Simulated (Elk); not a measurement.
# Cost against accuracy in the optics of BP

Settings are changed, step by step, from a base run on BP.

Method: DFT, PBE, all-electron APW+lo, Dirac cores, scalar-relativistic bands, independent-particle optical response without local fields, in Elk 11.2.3 (patched build).

This is a report of a sequence of runs, with most program output left out.

## Step 1: The structure

Symmetry: F-43m, No. 216, cubic system. The conventional cell has a = 4.538 Å, b = 4.538 Å, c = 4.538 Å, α = 90.00°, β = 90.00°, γ = 90.00°. P has 4 B at 1.97 Å nearest. B has 4 P at 1.97 Å nearest. Farther neighbours are not listed.

As a file:

```cif
data_structure
_symmetry_space_group_name_H-M 'P 1'
_symmetry_Int_Tables_number 1
_cell_length_a 3.2089
_cell_length_b 3.2089
_cell_length_c 3.2089
_cell_angle_alpha 60.000
_cell_angle_beta 60.000
_cell_angle_gamma 60.000
_cell_volume 23.36
loop_
_atom_site_label
_atom_site_type_symbol
_atom_site_fract_x
_atom_site_fract_y
_atom_site_fract_z
_atom_site_occupancy
P1 P 0.75000 0.75000 0.75000 1
B2 B 0.00000 0.00000 0.00000 1
```

## Step 2: Ground state

First the ground state: is it a metal or has it a gap?

This step: DFT, PBE, all-electron APW+lo, Dirac cores, scalar-relativistic bands, ground state (Elk 11.2.3 (patched build)).

elk.in

```
tasks
  0
  120

xctype
  20

nempty
  12

lorbcnd
  .true.

rgkmax
  7.0

swidth
  0.0018375

maxscl
  100

epsengy
  1e-05

sppath
  './'

avec
  0.000000000000 4.287788576776 4.287788576776
  4.287788576776 0.000000000000 4.287788576776
  4.287788576776 4.287788576776 0.000000000000

atoms
  2
  'P.in'
  1
  0.750000000000 0.750000000000 0.750000000000   0.000 0.000 0.000
  'B.in'
  1
  0.000000000000 0.000000000000 0.000000000000   0.000 0.000 0.000

ngridk
  13 13 13
```

On the command line:

```
$ OMP_NUM_THREADS=4 elk
```

Wall time 17 s (4 threads of Arm Neoverse V2, shared host); peak memory 0.1 GiB.

This step gave:

```
total energy           : -367.0 Ha
Fermi energy           : 8.819 eV
DOS at the Fermi level : 6.72e-7 states/eV/cell
gap on the k-mesh      : 1.272 eV
direct gap on the mesh : 3.415 eV
```

There is a gap, 1.27 eV on this mesh (points off the mesh can give less), so no carriers' term is needed.

## Step 3: Independent particles

The spectrum is a sum over vertical transitions between filled and empty bands at the fixed density, so many empty bands are needed.

This step: DFT, PBE, all-electron APW+lo, Dirac cores, scalar-relativistic bands, independent-particle optical response without local fields (Elk 11.2.3 (patched build)).

Edit elk.in of step 2 so:

```diff
@@ -1,4 +1,6 @@
 tasks
-  0
-  120
+  121
+
+optcomp
+  1 1
 
@@ -17,9 +19,7 @@
 swidth
-  0.0018375
+  0.0055124
 
-maxscl
-  100
-
-epsengy
-  1e-05
+wplot
+  400 100 0
+  0.0 0.51449
```

On the command line:

```
$ OMP_NUM_THREADS=4 elk
```

It took 1.4 s on 4 threads; peak memory 0.04 GiB.

Read-outs, printed or worked out from the files:

- electronic dielectric constant ε∞, mean over x, y and z (by symmetry where fewer were run): 9.265
- main peak of Im epsilon, first axis: 5.786 eV

The Im ε, E ∥ x has structure finer than the step of the table below, so its rows give means over 0.5 eV, whole bins alone (the curve runs from 0 to 14.0 eV). Peaks (eV: height): 5.77: 32.0, 6.65: 25.4.

Values under the direct gap are tails of Lorentzian lines. Im ε, E ∥ x against photon energy; means over each step:

photon energy (eV), Im ε, E ∥ x and a bar:
```
      0.5        0.0 
      1.0        0.1 
      1.5        0.1 
      2.0        0.2 
      2.5        0.3 
      3.0        0.6 #
      3.5        2.2 ###
      4.0        5.1 ######
      4.5        7.6 #########
      5.0       11.2 ##############
      5.5       23.3 #############################
      6.0       24.4 ##############################
      6.5       22.2 ###########################
      7.0       15.0 ##################
      7.5        8.6 ###########
      8.0        5.6 #######
      8.5        5.4 #######
      9.0        6.2 ########
      9.5        4.6 ######
     10.0        3.1 ####
     10.5        1.9 ##
     11.0        2.0 ##
     11.5        2.1 ###
     12.0        2.0 ##
     12.5        1.6 ##
     13.0        1.1 #
     13.5        1.2 #
```

## Step 4: Scissors of 0.25 eV

A scissors shift moves all empty bands up rigidly, as a cheap stand-in for the quasiparticle correction.

Edit elk.in of step 3 so:

```diff
@@ -25,2 +25,5 @@
 
+scissor
+  0.009187
+
 sppath
```

On the command line:

```
$ OMP_NUM_THREADS=4 elk
```

Run time: 1.4 s. Hardware: 4 threads; peak memory 0.04 GiB; 5.3 s of CPU time.

Read-outs, printed or worked out from the files:

```
electronic dielectric constant ε∞, mean over x, y and z (by symmetry where fewer were run) : 8.938
main peak of Im epsilon, first axis                                                        : 6.036 eV
```

The Im ε has structure finer than the step of the table below, so its rows give means over 0.5 eV, whole bins alone (the curve runs from 0 to 14.0 eV). Peaks (eV: height): base run 5.77: 32.0, 6.65: 25.4; scissors of 0.25 eV 6.02: 31.9, 6.89: 25.4.

The runs together. Table of Im ε by photon energy; means over each step:

```
photon energy (eV)  base run  scissors of 0.25 eV
               0.5    0.0369               0.0321
               1.0    0.0780               0.0675
               1.5     0.129                0.111
               2.0     0.202                0.169
               2.5     0.326                0.260
               3.0     0.637                0.439
               3.5      2.18                 1.14
               4.0      5.09                 3.96
               4.5      7.62                 5.56
               5.0      11.2                 9.64
               5.5      23.3                 15.5
               6.0      24.4                 28.6
               6.5      22.2                 19.7
               7.0      15.0                 20.8
               7.5      8.60                 11.6
               8.0      5.63                 6.32
               8.5      5.41                 5.20
               9.0      6.17                 6.22
               9.5      4.57                 5.33
              10.0      3.08                 3.87
              10.5      1.92                 2.40
              11.0      2.00                 1.77
              11.5      2.10                 2.15
              12.0      2.02                 2.05
              12.5      1.60                 1.92
              13.0      1.12                 1.23
              13.5      1.18                 1.14
```

ε∞ goes from 9.27 to 8.94 and the main peak goes from 5.79 to 6.04 eV, at about the same cost with the bands' step included (this step alone took 1.4 s, against 1.4 s).

## Step 5: Scissors of 0.5 eV

Edit elk.in of step 4 so:

```diff
@@ -26,3 +26,3 @@
 scissor
-  0.009187
+  0.018375
```

On the command line:

```
$ OMP_NUM_THREADS=4 elk
```

The job ended after 1.4 s (4 threads; peak memory 0.04 GiB).

Numbers from this step:

```
electronic dielectric constant ε∞, mean over x, y and z (by symmetry where fewer were run) : 8.638
main peak of Im epsilon, first axis                                                        : 6.286 eV
```

The Im ε has structure finer than the step of the table below, so its rows give means over 0.5 eV, whole bins alone (the curve runs from 0 to 14.0 eV). Peaks (eV: height): base run 5.77: 32.0, 6.65: 25.4; scissors of 0.5 eV 6.30: 32.0, 7.14: 25.4.

The runs together. The Im ε by photon energy; means over each step:

```
photon energy (eV)  base run  scissors of 0.5 eV
               0.5    0.0369              0.0282
               1.0    0.0780              0.0590
               1.5     0.129              0.0957
               2.0     0.202               0.144
               2.5     0.326               0.214
               3.0     0.637               0.335
               3.5      2.18               0.646
               4.0      5.09                2.19
               4.5      7.62                5.09
               5.0      11.2                7.63
               5.5      23.3                11.2
               6.0      24.4                23.3
               6.5      22.2                24.4
               7.0      15.0                22.2
               7.5      8.60                15.0
               8.0      5.63                8.60
               8.5      5.41                5.64
               9.0      6.17                5.41
               9.5      4.57                6.17
              10.0      3.08                4.57
              10.5      1.92                3.08
              11.0      2.00                1.92
              11.5      2.10                2.00
              12.0      2.02                2.10
              12.5      1.60                2.02
              13.0      1.12                1.60
              13.5      1.18                1.12
```

ε∞ goes from 9.27 to 8.64 and the main peak goes from 5.79 to 6.29 eV, at about the same cost with the bands' step included (this step alone took 1.4 s, against 1.4 s).

## Step 6: Scissors of 0.75 eV

The gap is opened by hand; the transitions move up and the static response falls.

Edit elk.in of step 5 so:

```diff
@@ -26,3 +26,3 @@
 scissor
-  0.018375
+  0.027562
```

On the command line:

```
$ OMP_NUM_THREADS=4 elk
```

The job ended after 1.4 s (4 threads; peak memory 0.04 GiB).

This step gave:

```
electronic dielectric constant ε∞, mean over x, y and z (by symmetry where fewer were run) : 8.361
main peak of Im epsilon, first axis                                                        : 6.536 eV
```

The Im ε has structure finer than the step of the table below, so its rows give means over 0.5 eV, whole bins alone (the curve runs from 0 to 14.0 eV). Peaks (eV: height): base run 5.77: 32.0, 6.65: 25.4; scissors of 0.75 eV 6.54: 32.0, 7.38: 25.4.

The runs together. Im ε against photon energy; means over each step:

```
photon energy (eV)  base run  scissors of 0.75 eV
               0.5    0.0369               0.0249
               1.0    0.0780               0.0519
               1.5     0.129               0.0835
               2.0     0.202                0.124
               2.5     0.326                0.180
               3.0     0.637                0.269
               3.5      2.18                0.446
               4.0      5.09                 1.15
               4.5      7.62                 3.97
               5.0      11.2                 5.56
               5.5      23.3                 9.65
               6.0      24.4                 15.5
               6.5      22.2                 28.6
               7.0      15.0                 19.7
               7.5      8.60                 20.8
               8.0      5.63                 11.6
               8.5      5.41                 6.32
               9.0      6.17                 5.21
               9.5      4.57                 6.22
              10.0      3.08                 5.34
              10.5      1.92                 3.88
              11.0      2.00                 2.40
              11.5      2.10                 1.78
              12.0      2.02                 2.16
              12.5      1.60                 2.05
              13.0      1.12                 1.92
              13.5      1.18                 1.23
```

ε∞ goes from 9.27 to 8.36 and the main peak goes from 5.79 to 6.54 eV, at about the same cost with the bands' step included (this step alone took 1.4 s, against 1.4 s).

## Step 7: Scissors of 1 eV

Edit elk.in of step 6 so:

```diff
@@ -26,3 +26,3 @@
 scissor
-  0.027562
+  0.036749
```

On the command line:

```
$ OMP_NUM_THREADS=4 elk
```

Wall time 1.4 s (4 threads); peak memory 0.04 GiB; 5.3 s of CPU time.

This step gave:

```
electronic dielectric constant ε∞, mean over x, y and z (by symmetry where fewer were run) : 8.104
main peak of Im epsilon, first axis                                                        : 6.786 eV
```

The Im ε has structure finer than the step of the table below, so its rows give means over 0.5 eV, whole bins alone (the curve runs from 0 to 14.0 eV). Peaks (eV: height): base run 5.77: 32.0, 6.65: 25.4; scissors of 1 eV 6.79: 32.0, 7.63: 25.4.

The runs together. The Im ε by photon energy; means over each step:

```
photon energy (eV)  base run  scissors of 1 eV
               0.5    0.0369            0.0221
               1.0    0.0780            0.0459
               1.5     0.129            0.0734
               2.0     0.202             0.108
               2.5     0.326             0.154
               3.0     0.637             0.223
               3.5      2.18             0.343
               4.0      5.09             0.652
               4.5      7.62              2.20
               5.0      11.2              5.10
               5.5      23.3              7.63
               6.0      24.4              11.2
               6.5      22.2              23.3
               7.0      15.0              24.4
               7.5      8.60              22.2
               8.0      5.63              15.1
               8.5      5.41              8.61
               9.0      6.17              5.64
               9.5      4.57              5.42
              10.0      3.08              6.17
              10.5      1.92              4.57
              11.0      2.00              3.08
              11.5      2.10              1.92
              12.0      2.02              2.00
              12.5      1.60              2.10
              13.0      1.12              2.02
              13.5      1.18              1.60
```

ε∞ goes from 9.27 to 8.10 and the main peak goes from 5.79 to 6.79 eV, at about the same cost with the bands' step included (this step alone took 1.4 s, against 1.4 s).

## Step 8: Scissors of 1.5 eV

Edit elk.in of step 7 so:

```diff
@@ -26,3 +26,3 @@
 scissor
-  0.036749
+  0.055124
```

On the command line:

```
$ OMP_NUM_THREADS=4 elk
```

It took 1.4 s on 4 threads; peak memory 0.04 GiB.

Read-outs, printed or worked out from the files:

- electronic dielectric constant ε∞, mean over x, y and z (by symmetry where fewer were run): 7.642
- main peak of Im epsilon, first axis: 7.286 eV

The Im ε has structure finer than the step of the table below, so its rows give means over 0.5 eV, whole bins alone (the curve runs from 0 to 14.0 eV). Peaks (eV: height): base run 5.77: 32.0, 6.65: 25.4; scissors of 1.5 eV 7.28: 32.0, 8.12: 25.4.

The runs together. Table of Im ε by photon energy; means over each step:

```
photon energy (eV)  base run  scissors of 1.5 eV
               0.5    0.0369              0.0177
               1.0    0.0780              0.0366
               1.5     0.129              0.0578
               2.0     0.202              0.0834
               2.5     0.326               0.116
               3.0     0.637               0.161
               3.5      2.18               0.229
               4.0      5.09               0.348
               4.5      7.62               0.657
               5.0      11.2                2.20
               5.5      23.3                5.10
               6.0      24.4                7.63
               6.5      22.2                11.2
               7.0      15.0                23.3
               7.5      8.60                24.4
               8.0      5.63                22.2
               8.5      5.41                15.1
               9.0      6.17                8.61
               9.5      4.57                5.64
              10.0      3.08                5.42
              10.5      1.92                6.17
              11.0      2.00                4.57
              11.5      2.10                3.09
              12.0      2.02                1.92
              12.5      1.60                2.00
              13.0      1.12                2.10
              13.5      1.18                2.03
```

ε∞ goes from 9.27 to 7.64 and the main peak goes from 5.79 to 7.29 eV, at about the same cost with the bands' step included (this step alone took 1.4 s, against 1.4 s).

## Step 9: Scissors of 2 eV

Edit elk.in of step 8 so:

```diff
@@ -26,3 +26,3 @@
 scissor
-  0.055124
+  0.073499
```

On the command line:

```
$ OMP_NUM_THREADS=4 elk
```

Elapsed: 1.4 s, on 4 threads; peak memory 0.04 GiB.

Read-outs, printed or worked out from the files:

* electronic dielectric constant ε∞, mean over x, y and z (by symmetry where fewer were run): 7.239
* main peak of Im epsilon, first axis: 7.786 eV

The Im ε has structure finer than the step of the table below, so its rows give means over 0.5 eV, whole bins alone (the curve runs from 0 to 14.0 eV). Peaks (eV: height): base run 5.77: 32.0, 6.65: 25.4; scissors of 2 eV 7.77: 32.0, 8.64: 25.4.

The runs together. The Im ε by photon energy; means over each step:

```
photon energy (eV)  base run  scissors of 2 eV
               0.5    0.0369            0.0144
               1.0    0.0780            0.0297
               1.5     0.129            0.0465
               2.0     0.202            0.0663
               2.5     0.326            0.0907
               3.0     0.637             0.122
               3.5      2.18             0.167
               4.0      5.09             0.234
               4.5      7.62             0.352
               5.0      11.2             0.660
               5.5      23.3              2.21
               6.0      24.4              5.10
               6.5      22.2              7.64
               7.0      15.0              11.2
               7.5      8.60              23.3
               8.0      5.63              24.4
               8.5      5.41              22.3
               9.0      6.17              15.0
               9.5      4.57              8.61
              10.0      3.08              5.64
              10.5      1.92              5.42
              11.0      2.00              6.17
              11.5      2.10              4.57
              12.0      2.02              3.09
              12.5      1.60              1.92
              13.0      1.12              2.00
              13.5      1.18              2.10
```

ε∞ goes from 9.27 to 7.24 and the main peak goes from 5.79 to 7.79 eV, at about the same cost with the bands' step included (this step alone took 1.4 s, against 1.4 s).

## Step 10: Scissors of 3 eV

Edit elk.in of step 9 so:

```diff
@@ -26,3 +26,3 @@
 scissor
-  0.073499
+  0.110248
```

On the command line:

```
$ OMP_NUM_THREADS=4 elk
```

Run time: 1.4 s. Hardware: 4 threads; peak memory 0.04 GiB; 5.3 s of CPU time.

Read-outs, printed or worked out from the files:

```
electronic dielectric constant ε∞, mean over x, y and z (by symmetry where fewer were run) : 6.569
main peak of Im epsilon, first axis                                                        : 8.786 eV
```

The Im ε has structure finer than the step of the table below, so its rows give means over 0.5 eV, whole bins alone (the curve runs from 0 to 14.0 eV). Peaks (eV: height): base run 5.77: 32.0, 6.65: 25.4; scissors of 3 eV 8.78: 32.0, 9.62: 25.4.

The runs together. Im ε against photon energy; means over each step:

```
photon energy (eV)  base run  scissors of 3 eV
               0.5    0.0369            0.0100
               1.0    0.0780            0.0204
               1.5     0.129            0.0317
               2.0     0.202            0.0444
               2.5     0.326            0.0592
               3.0     0.637            0.0773
               3.5      2.18             0.100
               4.0      5.09             0.131
               4.5      7.62             0.174
               5.0      11.2             0.240
               5.5      23.3             0.358
               6.0      24.4             0.666
               6.5      22.2              2.21
               7.0      15.0              5.11
               7.5      8.60              7.64
               8.0      5.63              11.2
               8.5      5.41              23.3
               9.0      6.17              24.4
               9.5      4.57              22.2
              10.0      3.08              15.1
              10.5      1.92              8.61
              11.0      2.00              5.64
              11.5      2.10              5.42
              12.0      2.02              6.18
              12.5      1.60              4.58
              13.0      1.12              3.09
              13.5      1.18              1.92
```

ε∞ goes from 9.27 to 6.57 and the main peak goes from 5.79 to 8.79 eV, at about the same cost with the bands' step included (this step alone took 1.4 s, against 1.4 s).

[end of part 1 of 2]

[Machine, clock and banner lines and Python warnings are left out of the logs.]

[Logs are printed without paths, hosts, clocks, repeated set-up lines and the standing remarks that a program may print on its own settings, such as how far it seeks lower states.]

[Hosts, paths, dates, database ids (printed as entryN), source tags and the programs' standing remarks are cut or masked in the printed files.]
